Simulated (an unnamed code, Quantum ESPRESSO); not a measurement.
# CaH2O2 (Portlandite): modes at Γ and the response to a field, part 3 of 4

Which modes does CaH2O2 (Portlandite) have at the zone centre?

Quantum ESPRESSO 7.5; DFT LDA, scalar-relativistic, plane waves, JTH PAW pseudopotentials.

So far, highest optical zone-centre mode (no LO-TO term) (cm⁻¹): step 6 (zone-centre analysis) 3625; step 7 (without ASR) 3625. The relaxed cell has a = 3.489, c = 4.596 Å (conventional setting).

## Step 8: Sum rules set otherwise (asr crystal)

The rule can be imposed in more than one way; the choices should agree where the raw error is small.

Input file dynmat.in:

```
&INPUT
  fildyn = 'g.dyn'
  asr    = 'crystal'
  fileig = 'dynmat.eig'
  lperm  = .true.
/
```

Launch:

```
$ dynmat.x -in dynmat.in > dynmat.out
```

The log of the run:

```text
[banner, memory and clock lines left out]
Program DYNMAT v.7.5

     Reading Dynamical Matrix from file g.dyn
     ...Force constants read
     ...epsilon and Z* read
     Acoustic Sum Rule: || Z*(ASR) - Z*(orig)|| =    3.651893E-03
     Acoustic Sum Rule: ||dyn(ASR) - dyn(orig)||=    5.101018E-06
     A direction for q was not specified:TO-LO splitting will be absent

     Polarizability (A^3 units)
     multiply by 0.610912 for Clausius-Mossotti correction
         7.648942   -0.000000    0.000000
         0.000000    7.648942    0.000000
         0.000000   -0.000000    6.797505

     IR activities are in (D/A)^2/amu units

# mode   [cm-1]    [THz]      IR
    1     -0.00   -0.0000    0.0000
    2     -0.00   -0.0000    0.0000
    3      0.00    0.0000    0.0000
    4    207.86    6.2314   20.1328
    5    207.86    6.2314   20.1328
    6    266.95    8.0031    0.0000
    7    266.95    8.0031    0.0000
    8    322.43    9.6661    1.3655
    9    322.43    9.6661    1.3655
   10    358.84   10.7579    5.7510
   11    396.06   11.8735    0.0000
   12    749.62   22.4730    0.0000
   13    749.62   22.4730    0.0000
   14   3588.42  107.5780    0.0000
   15   3624.51  108.6600   11.5874

Electronic dielectric permittivity tensor (relative, adimensional)
         2.984319   -0.000000    0.000000
         0.000000    2.984319    0.000000
         0.000000   -0.000000    2.763436

 ... with zone-center polar mode contributions
        24.080283   -0.000000   -0.000000
        -0.000000   24.080283   -0.000000
        -0.000000   -0.000000    4.768722

[end of the log left out, with the tail of the file of modes that dynmat.x writes under the same name]
```

This step gave:

```yaml
mean_static_dielectric_constant: 17.64
```

Zone-centre frequencies as printed; negative means imaginary. Modes:

```
mode  frequency (cm⁻¹)
   1                 0
   2                 0
   3                 0
   4             207.9
   5             207.9
   6             266.9
   7             266.9
   8             322.4
   9             322.4
  10             358.8
  11             396.1
  12             749.6
  13             749.6
  14              3588
  15              3625
```

Against the first rule no mode moves by more than 0.1 cm⁻¹.

## Step 9: Modes along a direction of q (1 0 0)

A longitudinal polar mode sets up a macroscopic field that stiffens it; the term hangs on the direction from which q goes to zero.

Input file dynmat.in:

```
&INPUT
  fildyn = 'g.dyn'
  asr    = 'simple'
  fileig = 'dynmat.eig'
  q(1)   = 1.0
  q(2)   = 0.0
  q(3)   = 0.0
/
```

Launch:

```
$ dynmat.x -in dynmat.in > dynmat.out
```

The log of the run:

```text
[banner, memory and clock lines left out]
Program DYNMAT v.7.5

     Reading Dynamical Matrix from file g.dyn
     ...Force constants read
     ...epsilon and Z* read

     Polarizability (A^3 units)
     multiply by 0.610912 for Clausius-Mossotti correction
         7.648942   -0.000000    0.000000
         0.000000    7.648942    0.000000
         0.000000   -0.000000    6.797505

     IR activities are in (D/A)^2/amu units

# mode   [cm-1]    [THz]      IR
    1     -0.00   -0.0000    0.0000
    2      0.00    0.0000    0.0000
    3      0.00    0.0000    0.0000
    4    207.84    6.2309   20.1317
    5    266.96    8.0031    0.0000
    6    266.96    8.0031    0.0000
    7    315.06    9.4453    0.0671
    8    322.42    9.6659    1.3665
    9    358.84   10.7579    5.7510
   10    396.06   11.8735    0.0000
   11    604.21   18.1138   21.4312
   12    749.59   22.4722    0.0000
   13    749.59   22.4722    0.0000
   14   3588.41  107.5779    0.0000
   15   3624.51  108.6600   11.5874

[end of the log left out, with the tail of the file of modes that dynmat.x writes under the same name]
```

Read from the output:

* highest mode moved by the LO-TO term: 604.2 cm⁻¹

Zone-centre frequencies as printed; negative means imaginary. Modes:

```
mode  frequency (cm⁻¹)
   1                 0
   2                 0
   3                 0
   4             207.8
   5               267
   6               267
   7             315.1
   8             322.4
   9             358.8
  10             396.1
  11             604.2
  12             749.6
  13             749.6
  14              3588
  15              3625
```

The field moves 2 modes; the highest of them now lies at 604 cm⁻¹, where the highest that moved away lay at 322.

## Step 10: Modes along a direction of q (0 0 1)

Input file dynmat.in:

```
&INPUT
  fildyn = 'g.dyn'
  asr    = 'simple'
  fileig = 'dynmat.eig'
  q(1)   = 0.0
  q(2)   = 0.0
  q(3)   = 1.0
/
```

Launch:

```
$ dynmat.x -in dynmat.in > dynmat.out
```

The log of the run:

```text
[banner, memory and clock lines left out]
Program DYNMAT v.7.5

     Reading Dynamical Matrix from file g.dyn
     ...Force constants read
     ...epsilon and Z* read

     Polarizability (A^3 units)
     multiply by 0.610912 for Clausius-Mossotti correction
         7.648942   -0.000000    0.000000
         0.000000    7.648942    0.000000
         0.000000   -0.000000    6.797505

     IR activities are in (D/A)^2/amu units

# mode   [cm-1]    [THz]      IR
    1     -0.00   -0.0000    0.0000
    2      0.00    0.0000    0.0000
    3      0.00    0.0000    0.0000
    4    207.84    6.2309   20.1317
    5    207.84    6.2309   20.1317
    6    266.96    8.0031    0.0000
    7    266.96    8.0031    0.0000
    8    322.42    9.6659    1.3665
    9    322.42    9.6659    1.3665
   10    396.06   11.8735    0.0000
   11    468.09   14.0331    5.5895
   12    749.59   22.4722    0.0000
   13    749.59   22.4722    0.0000
   14   3588.41  107.5779    0.0000
   15   3650.07  109.4262   11.7489

[end of the log left out, with the tail of the file of modes that dynmat.x writes under the same name]
```

Read from the output:

```
highest mode moved by the LO-TO term : 3650 cm⁻¹
```

Zone-centre frequencies as printed; negative means imaginary. Modes:

```
mode  frequency (cm⁻¹)
   1                 0
   2                 0
   3                 0
   4             207.8
   5             207.8
   6               267
   7               267
   8             322.4
   9             322.4
  10             396.1
  11             468.1
  12             749.6
  13             749.6
  14              3588
  15              3650
```

The field moves 2 modes; the highest of them now lies at 3650 cm⁻¹, where the highest that moved away lay at 3624.

## Step 11: Modes along a direction of q (1 1 1)

Input file dynmat.in:

```
&INPUT
  fildyn = 'g.dyn'
  asr    = 'simple'
  fileig = 'dynmat.eig'
  q(1)   = 1.0
  q(2)   = 1.0
  q(3)   = 1.0
/
```

Launch:

```
$ dynmat.x -in dynmat.in > dynmat.out
```

The log of the run:

```text
[banners, grids, parts of the stress and lines that vanish by symmetry left out]
[banner, memory and clock lines left out]
Program DYNMAT v.7.5

     Reading Dynamical Matrix from file g.dyn
     ...Force constants read
     ...epsilon and Z* read

     Polarizability (A^3 units)
     multiply by 0.610912 for Clausius-Mossotti correction
         7.648942   -0.000000    0.000000
         0.000000    7.648942    0.000000
         0.000000   -0.000000    6.797505

     IR activities are in (D/A)^2/amu units

# mode   [cm-1]    [THz]      IR
    1     -0.00   -0.0000    0.0000
    2      0.00    0.0000    0.0000
[...]
14   3588.41  107.5779    0.0000
   15   3632.71  108.9060   11.6405

[end of the log left out, with the tail of the file of modes that dynmat.x writes under the same name]
```

Read from the output:

- highest mode moved by the LO-TO term: 3633 cm⁻¹

Zone-centre frequencies as printed; negative means imaginary. Modes:

```
mode  frequency (cm⁻¹)
   1                 0
   2                 0
   3                 0
   4             207.8
   5               267
   6               267
   7             310.9
   8             322.4
   9             343.5
  10             396.1
  11             553.1
  12             749.6
  13             749.6
  14              3588
  15              3633
```

The field moves 4 modes; the highest of them now lies at 3633 cm⁻¹, where the highest that moved away lay at 3624.

(Continued in part 4 of 4.)

[Host names and launcher messages were left out of these logs when they were recorded.]

[Logs are printed without paths, hosts, clocks, repeated set-up lines and the standing remarks that a program may print on its own settings, such as how far it seeks lower states.]

[Hosts, paths, dates, database ids (printed as entryN), source tags and the programs' standing remarks are cut or masked in the printed files.]
